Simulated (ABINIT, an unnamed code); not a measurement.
MgTe (Fm-3m), treated twice.

```
Mg Te
1.0
     0.00000    2.97240    2.97240
     2.97240    0.00000    2.97240
     2.97240    2.97240    0.00000
Mg Te
1 1
Direct
  0.00000 0.00000 0.00000
  0.50000 0.50000 0.50000
```

The cell and positions are those that the Materials Project relaxed with its own functionals (PBE, PBE+U or r2SCAN), kept fixed. This is not the form that MgTe usually takes at ambient conditions. Spin-orbit coupling is left out unless a run names it.

The first (ABINIT, G0W0 on LDA, norm-conserving files, 4×4×4 mesh, 76 bands, screening to 141.5 eV, Godby-Needs plasmon pole) moved the gap on the mesh from 0.35 eV to 1.71 eV.

What gap does the second give (ABINIT, G0W0 on LDA, norm-conserving files, 4×4×4 mesh, 169 bands, screening to 217.7 eV, Godby-Needs plasmon pole)?

1.76 eV, that is +0.05 eV from the first. More bands and a higher cutoff deepen the correlation part, unequally for the two edges.

In the G0W0 run levels were corrected at 2 k points alone, so a gap called «on the mesh» is the least over those, and an edge elsewhere would be missed.

The 4×4×4 mesh is coarse for this cell, which bears on the long-range parts of exchange and screening.

Wall times in the study that this comes from, which may hold more runs than are used here (ABINIT, LDA, MgTe, 2 atoms, cutoff 38 Ha), all on 4 MPI ranks of Intel Xeon Platinum 8488C (Sapphire Rapids), shared host:

| run | k-mesh | bands | screening cutoff | frequencies | wall time |
| --- | --- | --- | --- | --- | --- |
| SCF | 6×6×6 | – | – | – | 9.7 s |
| states at fixed density | 4×4×4 | 185 | – | – | 52 s |
| screening | 4×4×4 | 76 | 5.2 Ha | plasmon pole | 19 s |
| G0W0 self-energy | 4×4×4 | 76 | 5.2 Ha | plasmon pole | 6.7 s |
| screening | 4×4×4 | 169 | 8 Ha | plasmon pole | 60 s |
| G0W0 self-energy | 4×4×4 | 169 | 8 Ha | plasmon pole | 30 s |

Each time is that of one step. Some steps read the files of earlier runs, which need not all be listed here.

[Paths, hosts, dates, memory and timing lines, banners, echoed tables and standing remarks are left out of the program output.]

[Logs are printed without paths, hosts, clocks, repeated set-up lines and the standing remarks that a program may print on its own settings, such as how far it seeks lower states.]

[Runs of the session that timed out or met a known fault of the program may be left out.]

[Hosts, paths, dates, database ids (printed as entryN), source tags and the programs' standing remarks are cut or masked in the printed files.]

[G0W0 gaps are taken among the corrected bands and points alone; a level outside them can change the order at an edge.]

[Where the unnamed code stands beside ABINIT at settings called matched, ABINIT's density can come from a denser mesh and the files from another edition; pairs whose starting gaps differed by over 0.03 eV were left out, so agreement reads better than it is.]
